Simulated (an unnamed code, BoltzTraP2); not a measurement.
## Band extrema and thermoelectric coefficients of PbSe

How do electrons and holes move in PbSe? Find the band edges, their curvature and the transport coefficients against doping.

Method: DFT LDA, scalar-relativistic, plane waves, PAW, in the unnamed code.

### 1. Starting point

The structure is orthorhombic, space group Fmm2 (No. 42). The conventional cell has a = 6.236 Å, b = 24.002 Å, c = 6.251 Å, α = 90.00°, β = 90.00°, γ = 90.00°. Nearest to Pb lie 5 Se at 2.83 to 3.21 Å. Nearest to Se lie 5 Pb at 2.83 to 3.21 Å. Farther neighbours and most contacts between anions are not listed.

### 2. A first look on a coarse mesh

A coarse mesh with broad smearing shows cheaply whether there is a gap and how far the cell is from rest. The later settings follow from it.

The input, input.yaml:

```yaml
crystal:
  lattice:
    - [0.0, 12.000799, 3.125442]
    - [3.118151, 0.0, 3.125442]
    - [3.118151, 12.000799, 0.0]
  atoms:
    - { symbol: Pb, position: [0.19073, 0.805267, 0.194733] }
    - { symbol: Pb, position: [0.805267, 0.19073, 0.80927] }
    - { symbol: Se, position: [0.674423, 0.295581, 0.704419] }
    - { symbol: Se, position: [0.295581, 0.674423, 0.325577] }
kpoints:
  mp_grid: { grid: [4, 4, 4] }
hamiltonian:
  xc: lda
scf:
  occupations: { method: gaussian, width: 0.1 }
output:
  forces: true
  stress: true
  eigenvalues: true
```

The run is started by

```
$ dft run input.yaml --threads 2 --pin off --max-ram 5120MiB --backend cpu --events-out ev --progress --plain --runs-dir out
```

Numbers of over 12 decimals in the logs are rounded to 6 here.

The program printed:

```text
basis.fft_grid_basis auto: the FFT boxes are laid along the combinations [[1, 0, -1], [0, 1, 0], [0, 0, 1]] of the cell's own vectors, 4.415, 4.415 and 12.399 Å long. The dense box has 30×30×90 points. Along the cell's own vectors, as sized, it would have 90×30×90, 3.00 times as many. basis.fft_grid_basis: typed keeps the cell's own vectors: state it where this run's energies or levels are differenced outside the engine with another run's, or held beside a run that keeps those vectors.
Engine: dft, x86_64-unknown-linux-gnu
Pseudopotentials: kind: paw
Pseudopotential: Pb, paw, valence charge 14, recommended cutoff 420 eV (normal), Pb.paw
Pseudopotential: Se, paw, valence charge 16, recommended cutoff 420 eV (normal), Se.paw
Functional definition: SPW92
  exchange = slater_x
  correlation = pw_c
Crystal: 4 atoms, lattice volume = 233.910 Å³
Basis set: ecut = 420 eV, 4609 PW (Γ), FFT grids on a1−a3, a2, a3
Bands: 36, of which v1, the nominal top of the filled ones, is band 30 counted from 1 (29 counted from 0)
Symmetry: 4 space group operations
Space group: Fmm2 (ITA 42), of the structure as read, at distance tolerance 6.2e-5 Å
k-points: 18 of 64 (time reversal used)
Non-local potential: Pb, projectors of the file, l = 0: 2, l = 1: 2, l = 2: 2, l = 3: 2
Non-local potential: Se, projectors of the file, l = 0: 2, l = 1: 2, l = 2: 3, l = 3: 1
PAW form: soft (Blöchl's): semilocal exchange-correlation on the pseudo side does not see the compensation charge
PAW frozen core: Pb, regenerated for the run's functional, and the local potential with it (the file was generated under x = pbe(κ = 0.804, μ = 0.219515), c = pbe(β = 0.066725))
PAW frozen core: Se, regenerated for the run's functional, and the local potential with it (the file was generated under x = pbe(κ = 0.804, μ = 0.219515), c = pbe(β = 0.066725))
PAW one-centre angular grid: Pb, 590 points (default); XC on 64 Gauss nodes
PAW one-centre angular grid: Se, 590 points (default); XC on 64 Gauss nodes
Initial density: superposition of atomic densities (neutral atoms: chi_scale 0, normalization atom), corrected by the library's trained network
Initial wavefunctions: pseudopotential atomic-orbital guess
Functional: x = slater, c = lda
SCF iter   1: F=—  HF=-33972.596804 eV  |F-HF|=—  |Δ(HF+E_count)|=         —  Δρ=3.39e-3  dr2=4.37e-2  ethr=1.77e-3  ⟨swp⟩=7.3  Hψ=2903  notcnv=0
preconditioner: auto → Resta (q_TF=auto, 2.175 Å⁻¹)  ε∞=2.2  [insulator: Δε(μ)=1.576 eV  Ē_g=14.018 eV  σ=0.100 eV  W_gap=1.00  n_scr=44 (ndim 8)  ℏωp=15.4 eV  f_vac=0.467  D(μ)=0.00/eV (n_scr^D=0)  ε∞_Penn≈2.2  vacuum switching on, ρ_ref=1.4e-2 e/Å³]
SCF iter   2: F=—  HF=-33972.585532 eV  |F-HF|=—  |Δ(HF+E_count)|=   1.13e-2  Δρ=1.66e-3  dr2=5.22e-3  ethr=7.28e-5  ⟨swp⟩=2.1  Hψ=903  notcnv=0  defer=5
SCF iter   3: F=—  HF=-33972.584461 eV  |F-HF|=—  |Δ(HF+E_count)|=   1.07e-3  Δρ=4.33e-4  dr2=7.58e-4  ethr=8.69e-6  ⟨swp⟩=2.7  Hψ=930  notcnv=0  defer=5
SCF iter   4: F=—  HF=-33972.584340 eV  |F-HF|=—  |Δ(HF+E_count)|=   1.21e-4  Δρ=1.26e-4  dr2=4.53e-5  ethr=1.26e-6  ⟨swp⟩=2.0  Hψ=756  notcnv=0  defer=5
SCF iter   5: F=—  HF=-33972.584373 eV  |F-HF|=—  |Δ(HF+E_count)|=   3.30e-5  Δρ=4.25e-5  dr2=6.14e-6  ethr=7.55e-8  ⟨swp⟩=2.0  Hψ=1157  notcnv=0  defer=7
SCF iter   6: F=—  HF=-33972.584373 eV  |F-HF|=—  |Δ(HF+E_count)|=   7.38e-7  Δρ=1.41e-5  dr2=4.78e-7  ethr=1.02e-8  ⟨swp⟩=2.0  Hψ=1155  notcnv=0  defer=7
SCF iter   7: F=-33972.584373 eV  HF=-33972.584373 eV  |F-HF|=2.33e-10  |Δ(HF+E_count)|=   2.62e-7  Δρ=1.89e-6  dr2=8.62e-9  ethr=1.67e-10  ⟨swp⟩=10.3  Hψ=2914  notcnv=0
SCF 1 converged in 7 iterations: F = -33972.584373 eV  dr2 = 8.62e-9
  greatest PAW one-centre occupation: 1.000 electrons in one spin orbital (limit 2), on the Se atom at site 2 (counted from 0), in its partial waves of l = 2
SCF converged after 7 iterations
Free energy (F): -33972.584373 eV
Harris-Foulkes:  -33972.584373 eV  (|F-HF|=2.33e-10)
Internal energy: -33972.584373 eV  (E = F + TS)
E sigma→0 (E₀):  -33972.584373 eV
Fermi energy:    2.121039 eV
--- Per-component energies (eV) ---
  E_band       = -1269.204963
  E_kinetic    = 811.774782
  E_local      = -17904.001051  (includes V_loc(G=0)·N_el)
  E_nonlocal   = -470.371561
  E_hartree    = 8498.306116
  E_xc         = -644.240367
  E_vxc        = -462.228429  (∫ρ·V_xc dr)
  E_paw        = -23855.949289  (= ΣΔE_a)
  E_vpaw       = -240.985889  (= ΣTr[D̂ρ^β])
  E_aug_tail   = -0.001065  (compensation charges beyond the density's cutoff)
  E_ewald      = -412.381236
  E_core_change = 4.279297  (= ΣΔE_core)
  E_smearing   = -0.000000  (= −TS)
  E_closure    = -0.000000  (closes the sum)
  Σ components = -33972.584373   (vs F -33972.584373, Δ=0.00e0)
--- Forces (eV/Å), atoms counted from 1 ---
  atom   1  Pb    -0.00000000     0.38089420     0.02753360
  atom   2  Pb     0.00000000    -0.38089420     0.02753360
  atom   3  Se    -0.00000000     0.40759257    -0.02753412
  atom   4  Se     0.00000000    -0.40759257    -0.02753412
  max |Σ_I F_I| component: 1.05e-6 eV/Å
--- Stress (GPa, compression-positive) ---
       -2.125399       0.000000      -0.000000
        0.000000      -1.529162      -0.000000
       -0.000000      -0.000000      -2.141637
  P = ⅓ Tr σ = -1.9321 GPa (-19.321 kbar)
--- Band table (eV; the first three rows and the last of 18) ---
  k-point 0: bands = [... 26 lower, -0.8677, 0.1289, 0.1393, 0.9995, 3.5492, 5.5870, 5.9318, 6.2377, ... 2 higher]
  k-point 1: bands = [... 26 lower, -0.2692, 0.4734, 0.8075, 0.8797, 3.5429, 4.0379, 4.7457, 5.0567, ... 2 higher]
  k-point 2: bands = [... 26 lower, 0.5673, 0.5673, 1.3222, 1.3223, 2.9164, 2.9181, 3.8735, 3.8736, ... 2 higher]
  k-point 17: bands = [... 26 lower, -1.2377, -1.2376, 0.0957, 0.1109, 5.0373, 5.0723, 6.5178, 6.5206, ... 2 higher]
```

Run time: 3.4 s. Hardware: 2 threads of Intel Xeon Platinum 8488C (Sapphire Rapids), shared host; peak memory 0.5 GiB.

A gap read on the k-mesh alone can miss the band edges.

Numbers from this step:

| Item | Value |
| --- | --- |
| free energy | -33972.5844 eV |
| pressure | -1.932 GPa |
| energy per atom | -8493.1461 eV |
| volume per atom | 58.48 Å³ |
| VBM k | 0, 0.25, 0.25 |
| CBM k | 0.25, 0, -0.25 |
| gap on the ground-state mesh | 1.593 eV |
| direct gap on the ground-state mesh | 1.594 eV |

Force by atom:

| atom | x (eV/Å) | y (eV/Å) | z (eV/Å) | size |
| --- | --- | --- | --- | --- |
| Pb1 | 0.000 | 0.381 | 0.028 | 0.382 |
| Pb2 | 0.000 | -0.381 | 0.028 | 0.382 |
| Se3 | 0.000 | 0.408 | -0.028 | 0.409 |
| Se4 | 0.000 | -0.408 | -0.028 | 0.409 |

The cell starts stretched (-1.9 GPa), and the mesh shows a gap of 1.59 eV.

### 3. Relaxing the structure

Band edges move by tens of meV for each per cent of volume, so cell and ions are relaxed before anything is read from the bands.

input.yaml, the sections that differ from step 2:

```yaml
kpoints:
  mp_grid: { grid: [6, 6, 6] }
scf:
  occupations: { method: gaussian, width: 0.02 }
output:
  forces: true
  stress: true
  eigenvalues: true
  write_density: true
  write_potential: true
  elf: true
  volumetric_format: npy
relax:
  adjacent_minimum: "off"
  f_tol: 0.005
  max_steps: 80
  cell: { stress_tol: 0.05 }
# crystal, hamiltonian: as in step 2
```

The program printed:

```text
[...]
Crystal: 4 atoms, lattice volume = 233.910 Å³
Basis set: ecut = 420 eV, 4609 PW (Γ), FFT grids on a1−a2, a2, −a1+a3
Bands: 36, of which v1, the nominal top of the filled ones, is band 30 counted from 1 (29 counted from 0)
Symmetry: 4 space group operations
[...]
k-points: 46 of 216 (time reversal used)
[...]
SCF iter   1: F=—  HF=-33972.594812 eV  |F-HF|=—  |Δ(HF+E_count)|=         —  Δρ=3.35e-3  dr2=3.79e-2  ethr=1.77e-3  ⟨swp⟩=8.7  Hψ=7898  notcnv=0
[...]
SCF iter   7: F=-33972.583697 eV  HF=-33972.583697 eV  |F-HF|=5.97e-9  |Δ(HF+E_count)|=   1.76e-7  Δρ=2.05e-6  dr2=1.04e-8  ethr=1.67e-10  ⟨swp⟩=14.4  Hψ=12134  notcnv=0
SCF 1 converged in 7 iterations: F = -33972.583697 eV  dr2 = 1.04e-8
[...]
relax step   1: F+E_penalty+E_count = -33972.58369744 eV  Δ(F+E_penalty+E_count) = +0.000e0 eV  max|allowed force component| = 3.469e-1 eV/Å  Δτ_max = 0.0000 Å  P = -1.893 GPa  Ω = 233.910 Å³  (7 SCF iters, dr2 threshold 1.00e-7 eV, accepted)
Crystal: 4 atoms, lattice volume = 216.333 Å³
Basis set: ecut = 420 eV, 4185 PW (Γ), FFT grids on a1−a2, a2, −a1+a3
[...]
iter 1 solved again at ethr=3.44e-5 eV; its pass at ethr=3.10e-3 eV (dr2=2.06e-2 eV) is discarded
[...]
SCF iter   6: F=-33972.661123 eV  HF=-33972.661123 eV  |F-HF|=1.44e-7  |Δ(HF+E_count)|=   4.20e-7  Δρ=5.84e-6  dr2=1.76e-7  ethr=6.67e-10  ⟨swp⟩=12.4  Hψ=15912  notcnv=0
SCF 2 converged in 6 iterations: F = -33972.661123 eV  dr2 = 1.76e-7
[...]
relax step   2: F+E_penalty+E_count = -33972.66112289 eV  Δ(F+E_penalty+E_count) = -7.743e-2 eV  max|allowed force component| = 5.165e-1 eV/Å  Δτ_max = 0.0744 Å  P = +1.203 GPa  Ω = 216.333 Å³  energy of the carried Pulay correction = +1.320e-3 eV  (6 SCF iters, dr2 threshold 4.00e-7 eV, accepted)
Crystal: 4 atoms, lattice volume = 221.050 Å³
Basis set: ecut = 420 eV, 4273 PW (Γ), FFT grids on a1−a2, a2, −a1+a3
[...]
SCF iter   6: F=-33972.706067 eV  HF=-33972.706068 eV  |F-HF|=6.86e-8  |Δ(HF+E_count)|=   1.83e-7  Δρ=4.23e-6  dr2=9.27e-8  ethr=6.67e-10  ⟨swp⟩=11.9  Hψ=12434  notcnv=0
SCF 3 converged in 6 iterations: F = -33972.706067 eV  dr2 = 9.27e-8
relax step   3: F+E_penalty+E_count = -33972.70606747 eV  Δ(F+E_penalty+E_count) = -4.494e-2 eV  max|allowed force component| = 3.355e-2 eV/Å  Δτ_max = 0.0722 Å  P = -0.161 GPa  Ω = 221.050 Å³  energy of the carried Pulay correction = +9.487e-4 eV  (6 SCF iters, dr2 threshold 4.00e-7 eV, accepted)
[...]
relax step   4: F+E_penalty+E_count = -33972.70916529 eV  Δ(F+E_penalty+E_count) = -3.098e-3 eV  max|allowed force component| = 1.346e-2 eV/Å  Δτ_max = 0.0227 Å  P = +0.118 GPa  Ω = 218.524 Å³  energy of the carried Pulay correction = +1.146e-3 eV  (5 SCF iters, dr2 threshold 1.54e-7 eV, accepted)
[...]
relax step   5: F+E_penalty+E_count = -33972.70989075 eV  Δ(F+E_penalty+E_count) = -7.255e-4 eV  max|allowed force component| = 2.686e-3 eV/Å  Δτ_max = 0.0103 Å  P = +0.005 GPa  Ω = 219.484 Å³  energy of the carried Pulay correction = +1.071e-3 eV  (5 SCF iters, dr2 threshold 9.96e-8 eV, accepted)
[...]
SCF iter   5: F=-33972.708930 eV  HF=-33972.708930 eV  |F-HF|=0.00e0  |Δ(HF+E_count)|=  2.91e-10  Δρ=1.57e-7  dr2=2.58e-11  ethr=1.00e-12  ⟨swp⟩=5.8  Hψ=9683  notcnv=0
SCF 6 converged in 5 iterations: F = -33972.708930 eV  dr2 = 2.58e-11
relax step   6: F+E_penalty+E_count = -33972.70893004 eV  Δ(F+E_penalty+E_count) = +9.607e-4 eV  max|allowed force component| = 2.711e-3 eV/Å  Δτ_max = 0.0000 Å  P = +0.002 GPa  Ω = 219.484 Å³  stress off target by 4.49e-3 GPa  SCF on the basis re-selected at this cell (its energy is not comparable with the rows above)  (5 SCF iters)
basis re-selected at this cell: Δ(F+E_penalty+E_count) = +9.607e-4 eV, ΔP = -0.002 GPa vs the last step (what re-selecting the basis moved, of the pressure what is left beyond the Pulay correction that the steps carried, after the strain that the cell walked since its last selection, with what the two solves' SCF thresholds leave and, on support functions, any second-order correction that the steps lacked; it is no m [...]
WARN: The output density's exchange-correlation potential varies sharply where the density is thin. Do not read a vacuum level from v_tot or v_xc, or from such a field of the output density. On a cell that repeats whose density bears no net charge and no dipole along the vacuum's axis use v_es (v_loc + v_h of the components); under efield.dipole_correction with no amplitude use v_es + v_field, which holds any externa [...]
SCF converged after 5 iterations
Free energy (F): -33972.708930 eV
[...]
Internal energy: -33972.708930 eV  (E = F + TS)
E sigma→0 (E₀):  -33972.708930 eV
Fermi energy:    2.757548 eV
[...]
--- Forces (eV/Å), atoms counted from 1 ---
  atom   1  Pb    -0.00000000     0.00070081    -0.00112009
  atom   2  Pb    -0.00000000    -0.00070081    -0.00112009
  atom   3  Se     0.00000000    -0.00271097     0.00112099
  atom   4  Se     0.00000000     0.00271097     0.00112099
  max |Σ_I F_I| component: 1.80e-6 eV/Å
--- Stress (GPa, compression-positive) ---
        0.004486      -0.000000      -0.000000
       -0.000000       0.003950       0.000000
       -0.000000       0.000000      -0.001117
  P = ⅓ Tr σ = 0.0024 GPa (0.024 kbar)
--- Band table (eV; the first three rows and the last of 46) ---
  k-point 0: bands = [... 26 lower, -0.6485, 0.4482, 0.4490, 1.5243, 3.9657, 5.9837, 6.4302, 7.1878, ... 2 higher]
  k-point 1: bands = [... 26 lower, -0.2764, 0.6453, 0.9363, 1.4574, 3.9420, 5.6535, 6.1854, 6.2109, ... 2 higher]
  k-point 2: bands = [... 26 lower, 0.4085, 1.0664, 1.2368, 1.9108, 3.8712, 4.1068, 4.7855, 5.1249, ... 2 higher]
  k-point 45: bands = [... 26 lower, -1.1062, -1.1059, 0.4815, 0.4824, 5.7239, 5.7377, 7.0587, 7.0824, ... 2 higher]
--- Relaxed structure (5 steps of the walk, 5 accepted, 1 SCFs on fresh bases) ---
  F+E_penalty+E_count = -33972.70893004 eV   max|allowed force component| = 2.711e-3 eV/Å   (the final SCF, on the basis selected at the relaxed cell)
  cell:  # Å, volume = 219.4839 Å³
    - [2.0336037182516356e-17, 11.994005, 3.024976]
    - [3.024730, 5.2838844044217875e-18, 3.024976]
    - [3.024730, 11.994005, 0]
  atoms:
    - { symbol: Pb, position: [0.184576, 0.798734, 0.201266] }
    - { symbol: Pb, position: [0.798734, 0.184576, 0.815424] }
    - { symbol: Se, position: [0.682881, 0.299809, 0.700191] }
    - { symbol: Se, position: [0.299809, 0.682881, 0.317119] }
```

Wall time 74 s (2 threads); peak memory 0.68 GiB; 2.4 min of CPU time.

The steps of the relaxation:

| step | energy less that of the first step (eV) | largest force component (eV/Å) | pressure (GPa) | volume (Å³) |
| --- | --- | --- | --- | --- |
| 1 | 0.0000 | 0.3469 | -1.89 | 233.91 |
| 2 | -0.0774 | 0.5165 | 1.20 | 216.33 |
| 3 | -0.1224 | 0.0336 | -0.16 | 221.05 |
| 4 | -0.1255 | 0.0135 | 0.12 | 218.52 |
| 5 | -0.1262 | 0.0027 | 0.00 | 219.48 |
| 6* | -0.1252 | 0.0027 | 0.00 | 219.48 |

Relaxation steps marked * repeat the geometry before them on a plane-wave basis chosen anew for their cell, so energy and pressure can jump there.

Forces are held to the 4 operations that the run works with; a distortion that breaks them can't arise in this run.

| cell as run | before | after | change |
| --- | --- | --- | --- |
| a (Å) | 12.401 | 12.370 | -0.3 % |
| b (Å) | 4.415 | 4.278 | -3.1 % |
| c (Å) | 12.399 | 12.370 | -0.2 % |
| α (°) | 79.77 | 80.04 | +0.3 % |
| β (°) | 20.51 | 19.91 | -2.9 % |
| γ (°) | 79.72 | 80.04 | +0.4 % |
| volume (Å³/atom) | 58.48 | 54.87 | -6.2 % |

The atoms that moved most (Å, as changes of fractional coordinates times the final cell):

| atom | dx | dy | dz | length |
| --- | --- | --- | --- | --- |
| Se4 | 0.000 | -0.051 | 0.038 | 0.064 |
| Se3 | 0.000 | 0.051 | 0.038 | 0.064 |
| Pb1 | 0.000 | 0.005 | -0.038 | 0.039 |
| Pb2 | 0.000 | -0.005 | -0.038 | 0.039 |

Numbers from this step:

```yaml
free_energy: -33972.7089 eV
pressure: 0.002439 GPa
energy_per_atom: -8493.1772 eV
volume_per_atom: 54.87 Å³
vbm_k: 0.1667, 0, -0.3333
cbm_k: 0.1667, 0, -0.3333
gap_on_the_ground_state_mesh: 1.610 eV
direct_gap_on_the_ground_state_mesh: 1.610 eV
```

ELF in the bc plane of the conventional cell at fractional x = 0.000, with atoms of Pb and Se within 0.2 Å of it. It is the smooth field of the valence electrons, not physical close to the nuclei.

Ten even steps from '0' (0.00) to '9' (0.81), each cell a mean:
```
99863100000000000247998448863310146653100000
99752100000000000136899889853433455542000000
87521000000000000013678998632344444310000000
43100000000000000001235554311223322100000000
32100000000000000000123332112456653210000000
44320000000000000012444444225789997531000000
55642000000000000135654224337987899752100000
46663100000000000246653002447963599863100000
46663100000000000246653002447963699863100000
55542000000000000125554334336888999752100000
44310000000000000012344443224789987421000000
22100000000000000000123332112355543100000000
54210000000000000001245665311233332100000000
97531000000000000014689998742344444320000000
99853100000000000136899879853432355642000000
99963100000000000247998437863310146663100000
```
Columns run along b (16.0 Å, from fractional 0.33 to 1.00 of the cell), rows up along c (6.0 Å), edges of the conventional cell, whose origin can differ from the input's. Atoms in or near the plane, at fractional coordinates: Pb at (0.69, 0.49), Pb at (0.81, 0.99), Se at (0.69, 0.99), Se at (0.81, 0.49).

Valence density in the bc plane of the conventional cell at fractional x = 0.000, with atoms of Pb and Se within 0.2 Å of it. It is the smooth field of the valence electrons, not physical close to the nuclei.

Ten steps, logarithmic in the rise over the least value, from '0' (0 e/Å³) to '9' (29 e/Å³), each cell a mean:
```
00000000013577531137984200000000000000000012
00000000002355421124552100000000000000000001
00000000001222210012221000000000000000000001
00000000000111100001110000000000000000000000
00000000000111100001111000000000000000000000
00000000001222210012332100000000000000000001
00000000012466321134553100000000000000000001
00000000012699521246764200000000000000000012
00000000012699521246764200000000000000000012
00000000002355321124553100000000000000000001
00000000001122110012221000000000000000000000
00000000000111100001110000000000000000000000
00000000000111100001111000000000000000000000
00000000001233210112221100000000000000000001
00000000012455421124653100000000000000000001
00000000013577531237994200000000000000000012
```
Columns run along b (16.0 Å, from fractional 0.00 to 0.67 of the cell), rows up along c (6.0 Å), edges of the conventional cell, whose origin can differ from the input's. Atoms in or near the plane, at fractional coordinates: Pb at (0.19, 0.99), Pb at (0.31, 0.49), Se at (0.19, 0.49), Se at (0.31, 0.99).

Electrostatic potential energy in the bc plane of the conventional cell at fractional x = 0.000, with atoms of Pb and Se within 0.2 Å of it. With pseudopotentials it is smooth inside the atoms' cores, unlike the true potential.

Ten even steps from '0' (-36 eV) to '9' (7 eV), each cell a mean:
```
47999999999999999999955764686002006899999999
58999999999999999999974444787300037999999999
89999999999999999999997668998753578999999999
99999999999999999999999889999988899999999999
89999999999999999999998888999998899999999999
68999999999999999999985335899865689999999999
17999999999999999999850000588645458999999999
05899999999999999999830220277457647999999999
05899999999999999999830110277457647999999999
27999999999999999999861001588644458999999999
78999999999999999999986446899876789999999999
99999999999999999999998888999998999999999999
99999999999999999999999889999888889999999999
89999999999999999999997557998742478999999999
58999999999999999999974554787200027999999999
47999999999999999999955774586002106899999999
```
Columns run along b (16.0 Å, from fractional 0.33 to 1.00 of the cell; values clipped at the 3rd and 97th percentile), rows up along c (6.0 Å), edges of the conventional cell, whose origin can differ from the input's. Atoms in or near the plane, at fractional coordinates: Pb at (0.69, 0.49), Pb at (0.81, 0.99), Se at (0.69, 0.99), Se at (0.81, 0.49).

(Part 1 of 4 ends here.)

[Launcher and loader lines and one remark on files are left out of these logs.]

[Logs are printed without paths, hosts, clocks, repeated set-up lines and the standing remarks that a program may print on its own settings, such as how far it seeks lower states.]

[Hosts, paths, dates, database ids (printed as entryN), source tags and the programs' standing remarks are cut or masked in the printed files.]
